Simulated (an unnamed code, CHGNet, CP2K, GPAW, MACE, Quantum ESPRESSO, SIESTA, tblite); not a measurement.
# I-4 (COD entry) Al2CdS4, size series (56 atoms) in CP2K, part 4 of 4

How do the settings of CP2K change the result for I-4 (COD entry) Al2CdS4, size series (56 atoms)? A plane-wave run serves as the yardstick.

Program: CP2K 2026.2; the method stands at each step. Banners, paths, timers and routine set-up lines are dropped from the logs unmarked, and long logs keep their key lines alone; longer cuts are marked.

So far. Step 10 (PBE, DZVP-MOLOPT-SR, 244/50 Ry, diagonalisation): Against the first run (5.6 %), the force difference from the reference is 5.6 %: the change moves forces by 8.4 meV/Å r.m.s., so most of the difference comes from elsewhere.

## 12. PBE, DZVP-MOLOPT-SR, 489/50 Ry, diagonalisation

Method: Kohn-Sham DFT, PBE, GTH-PBE pseudopotentials, Gaussian and plane waves, DZVP-MOLOPT-SR-GTH, diagonalisation.

The input, input.inp:

```
&GLOBAL
  PROJECT cell
  RUN_TYPE ENERGY_FORCE
  PRINT_LEVEL LOW
&END GLOBAL
&FORCE_EVAL
  METHOD QS
  STRESS_TENSOR ANALYTICAL
  &DFT
    BASIS_SET_FILE_NAME BASIS_MOLOPT
    POTENTIAL_FILE_NAME GTH_POTENTIALS
    &MGRID
      CUTOFF 489
      REL_CUTOFF 50
    &END MGRID
    &QS
      EPS_DEFAULT 1.0E-12
    &END QS
    &SCF
      SCF_GUESS ATOMIC
      EPS_SCF 1.0E-06
      MAX_SCF 200
      ADDED_MOS 30
      &DIAGONALIZATION
        ALGORITHM STANDARD
      &END DIAGONALIZATION
      &SMEAR ON
        METHOD FERMI_DIRAC
        ELECTRONIC_TEMPERATURE [K] 580
      &END SMEAR
      &MIXING
        METHOD BROYDEN_MIXING
        ALPHA 0.15
        NBROYDEN 8
      &END MIXING
      &PRINT
        &RESTART OFF
        &END RESTART
      &END PRINT
    &END SCF
    &XC
      &XC_FUNCTIONAL PBE
      &END XC_FUNCTIONAL
    &END XC
    &PRINT
      &MULLIKEN ON
      &END MULLIKEN
      &LOWDIN ON
      &END LOWDIN
      &MO ON
        EIGENVALUES T
        OCCUPATION_NUMBERS T
        MO_INDEX_RANGE 157 180
        &EACH
          QS_SCF 0
        &END EACH
        ADD_LAST NUMERIC
      &END MO
    &END PRINT
  &END DFT
  &SUBSYS
    &CELL
      A 11.12800 0.00000 0.00000
      B 0.00000 11.12800 0.00000
      C 0.00000 0.00000 10.32000
    &END CELL
    &COORD
[... 56 atom lines left out: the same atoms as in the first run ...]
    &END COORD
    &KIND Al
      BASIS_SET DZVP-MOLOPT-SR-GTH-q3
      POTENTIAL GTH-PBE-q3
    &END KIND
    &KIND Cd
      BASIS_SET DZVP-MOLOPT-SR-GTH-q12
      POTENTIAL GTH-PBE-q12
    &END KIND
    &KIND S
      BASIS_SET DZVP-MOLOPT-SR-GTH-q6
      POTENTIAL GTH-PBE-q6
    &END KIND
  &END SUBSYS
  &PRINT
    &FORCES ON
    &END FORCES
    &STRESS_TENSOR ON
    &END STRESS_TENSOR
  &END PRINT
&END FORCE_EVAL
```

The run is started by

```console
$ OMP_NUM_THREADS=2 cp2k.psmp -i input.inp > output.txt
```

Numbers of over 12 decimals in the logs are rounded to 6 here.

The log of the run:

```text
CP2K| version string:                                       CP2K version 2026.2
 CP2K| Input file name                                                 input.inp
 GLOBAL| Basis set file name                                        BASIS_MOLOPT
 GLOBAL| Potential file name                                      GTH_POTENTIALS
[... lines left out ...]
 Number of electrons:                                                        336
[... lines left out ...]
  Step     Update method    Convergence         Total energy    Change
[... lines left out ...]
  *** SCF run converged in    17 steps ***
[... lines left out ...]
  Fermi energy:                                                 0.153402
  Total energy:                                              -729.990523
  Total energy (extrapolated to T->0):                       -729.990523
[... lines left out ...]
 MO| E(Fermi):            0.153402 a.u.          4.174274 eV
[... lines left out ...]
 ENERGY| Total FORCE_EVAL ( QS ) energy [hartree]           -729.990533
[... lines left out ...]
 FORCES|      1 -2.11153313E-02 -1.30710863E-02 -1.37148754E-02   2.83691438E-02
 FORCES|      2 -1.47465499E-02  1.24689679E-02 -1.87137223E-04   1.93124549E-02
 FORCES|      3 -3.93428765E-03 -1.63181319E-02  3.52487271E-03   1.71518155E-02
[...]
FORCES|     55  7.29093677E-04  3.68552380E-02 -5.18780065E-03   3.72257091E-02
 FORCES|     56 -3.60546783E-03 -2.18831532E-02 -2.22767617E-02   3.14344700E-02
 FORCES| Sum    -9.91719982E-05  5.05530158E-05  4.66541920E-05
 FORCES| Total atomic force                                       1.20695096E-04
 STRESS| Analytical stress tensor [bar]
 STRESS|                        x                   y                   z
 STRESS|      x        9.37053411355E+03   6.86952962927E+03  -1.43264301630E+03
 STRESS|      y        6.86952962927E+03   1.11050377154E+04   6.00865714913E+03
 STRESS|      z       -1.43264301630E+03   6.00865714913E+03   2.40043520908E+04
 STRESS| 1/3 Trace                                             1.48266413066E+04
```

Numbers from this run, and their distance from the reference:

| Property | Result |
| --- | --- |
| r.m.s. force component | 1.312 eV/Å |
| r.m.s. difference of force components | 70.96 meV/Å |
| longest difference of force vectors | 257.3 meV/Å |
| force difference over r.m.s. force | 5.602 % |
| slope of forces against the reference's | 1.035 |
| correlation of force components | 0.9991 |
| gap (highest filled to lowest empty level) | 2.115 eV |
| gap difference | -0.0546 eV |
| pressure | 1.483 GPa |
| pressure difference | 0.41 GPa |
| energy less the same-level run's | 0.0021 meV/atom |
| r.m.s. force difference from the same-level run | 4.806 meV/Å |

Against the first run (5.6 %), the force difference from the reference is 5.6 %: the change moves forces by 4.8 meV/Å r.m.s., so most of the difference comes from elsewhere.

## 13. All runs compared

Differences are against the plane-wave reference, forces as r.m.s. over components; share is that over the reference's r.m.s. force, slope the least-squares factor from reference forces to these. Total energies of different programs have different zeros and aren't compared.

```
                                                                     run  Δ force, r.m.s. (meV/Å)  share (%)  slope  Δ pressure (GPa)  Δ gap (eV)  cores
                                                               reference                        -          -      -                 -           -      4
                    CP2K PBE, DZVP-MOLOPT-SR, 350/50 Ry, diagonalisation                     71.3       5.63  1.035              0.41     -0.0546      2
                                          CP2K GFN1-xTB, diagonalisation                      673       53.1  0.787             -19.4           -      1
                         CP2K PBE, TZV2P-UZH, 350/50 Ry, diagonalisation                     35.1       2.77  1.010            0.0606     -0.0096      4
            CP2K PBE, SZV-MOLOPT-SR, 350/50 Ry, diagonalisation (coarse)                      309       24.4  1.172              1.40      -0.439      1
                 CP2K PBE+D4, DZVP-MOLOPT-SR, 350/50 Ry, diagonalisation                     73.1       5.77  1.035             -1.79     -0.0546      2
           CP2K PBE, DZVP-MOLOPT-SR, 350/30 Ry, diagonalisation (coarse)                     71.4       5.64  1.035             0.415     -0.0545      2
CP2K r2SCAN, SCAN potentials, DZVP-UZH(SCAN), 600/50 Ry, diagonalisation                      115       9.05  1.047             -1.56       0.379      4
       CP2K PBE, DZVP-MOLOPT (SR for Al, Cd), 350/50 Ry, diagonalisation                     60.4       4.77  1.033             0.389     -0.0495      2
           CP2K PBE, DZVP-MOLOPT-SR, 244/50 Ry, diagonalisation (coarse)                     71.5       5.65  1.035             0.408     -0.0546      2
 CP2K PBEsol, PBE potentials, DZVP-MOLOPT-SR, 350/50 Ry, diagonalisation                     53.5       4.22  0.992             -1.09      -0.149      2
                    CP2K PBE, DZVP-MOLOPT-SR, 489/50 Ry, diagonalisation                     71.0       5.60  1.035              0.41     -0.0546      2
```

Rows marked coarse were listed beforehand as settings not expected to be converged; some can still land near the reference.

Mean charges by element (e), by run and scheme:

```
                                                                     run    scheme     Al     Cd      S
                    CP2K PBE, DZVP-MOLOPT-SR, 350/50 Ry, diagonalisation  Mulliken  +0.34  -0.09  -0.15
                                          CP2K GFN1-xTB, diagonalisation  Mulliken  +0.85  +1.39  -0.77
                         CP2K PBE, TZV2P-UZH, 350/50 Ry, diagonalisation  Mulliken  +0.60  +0.87  -0.52
                 CP2K PBE+D4, DZVP-MOLOPT-SR, 350/50 Ry, diagonalisation  Mulliken  +0.34  -0.09  -0.15
CP2K r2SCAN, SCAN potentials, DZVP-UZH(SCAN), 600/50 Ry, diagonalisation  Mulliken  +0.57  +0.64  -0.44
       CP2K PBE, DZVP-MOLOPT (SR for Al, Cd), 350/50 Ry, diagonalisation  Mulliken  +0.27  -0.32  -0.05
                    CP2K PBE, DZVP-MOLOPT-SR, 244/50 Ry, diagonalisation  Mulliken  +0.34  -0.09  -0.15
 CP2K PBEsol, PBE potentials, DZVP-MOLOPT-SR, 350/50 Ry, diagonalisation  Mulliken  +0.32  -0.18  -0.12
                    CP2K PBE, DZVP-MOLOPT-SR, 489/50 Ry, diagonalisation  Mulliken  +0.34  -0.09  -0.15
```

Within one program, basis, potentials and functional, energies share a zero. Each run against its twin at the usual cutoff or grid and solver:

```csv
run,twin,Δ energy (meV/atom),"Δ force, r.m.s. (meV/Å)"
"CP2K PBE, DZVP-MOLOPT-SR, 350/30 Ry, diagonalisation","DZVP-MOLOPT-SR, 350/50 Ry, diagonalisation",-0.0565,1.44
"CP2K PBE, DZVP-MOLOPT-SR, 244/50 Ry, diagonalisation","DZVP-MOLOPT-SR, 350/50 Ry, diagonalisation",0.0369,8.38
"CP2K PBE, DZVP-MOLOPT-SR, 489/50 Ry, diagonalisation","DZVP-MOLOPT-SR, 350/50 Ry, diagonalisation",0.0021,4.81
```

## 14. Outcome

- nearest in forces: CP2K PBE, TZV2P-UZH, 350/50 Ry, diagonalisation, 2.8 %

**Reading.** The PBE runs in local orbitals, coarse settings apart, differ by 2.8 % (CP2K PBE, TZV2P-UZH, 350/50 Ry, diagonalisation) to 5.6 % (CP2K PBE, DZVP-MOLOPT-SR, 350/50 Ry, diagonalisation); basis, grid and potentials can all enter. Tight binding differs by 53 % (CP2K GFN1-xTB, diagonalisation); it is another model, with fitted parameters of its own, and the xTB methods hold dispersion. Rows with another functional or a dispersion term differ by 4.2 % (CP2K PBEsol, PBE potentials, DZVP-MOLOPT-SR, 350/50 Ry, diagonalisation) to 9.0 % (CP2K r2SCAN, SCAN potentials, DZVP-UZH(SCAN), 600/50 Ry, diagonalisation), which mixes the change of model with differences of basis and potentials, some of them made for another functional. CP2K GFN1-xTB, diagonalisation needed 72 SCF steps. Runs with settings chosen to be coarse differ by 5.6 % (CP2K PBE, DZVP-MOLOPT-SR, 350/30 Ry, diagonalisation) to 24 % (CP2K PBE, SZV-MOLOPT-SR, 350/50 Ry, diagonalisation), their programs' other errors included. CP2K PBE, SZV-MOLOPT-SR, 350/50 Ry, diagonalisation stiffens the forces by a factor of 1.17 while following their directions (correlation 0.989). At the same functional, gaps differ from the reference's 2.17 eV by between -0.44 and -0.01 eV. These are spacings on the run's k-points, which needn't hold the band edges. Charges hang on model and program or settings: among these rows the mean for Cd runs from -0.32 to +1.39 e, even in sign. Periodic xTB results under one method name differ between programs and library versions. The reference's pressure holds the uncorrected Pulay stress of its 45 Ry basis, so small pressure differences, and their order, may be the reference's own error. The electronic-structure runs sample only Γ, in a cell whose shortest periodic width is 10 Å.

[Also dropped from logs without a mark: logging warnings of Python, and SIESTA's first energy breakdown and zero terms.]

[Logs are printed without paths, hosts, clocks, repeated set-up lines and the standing remarks that a program may print on its own settings, such as how far it seeks lower states.]

[Hosts, paths, dates, database ids (printed as entryN), source tags and the programs' standing remarks are cut or masked in the printed files.]

[This study's Quantum ESPRESSO runs used version 7.5.]
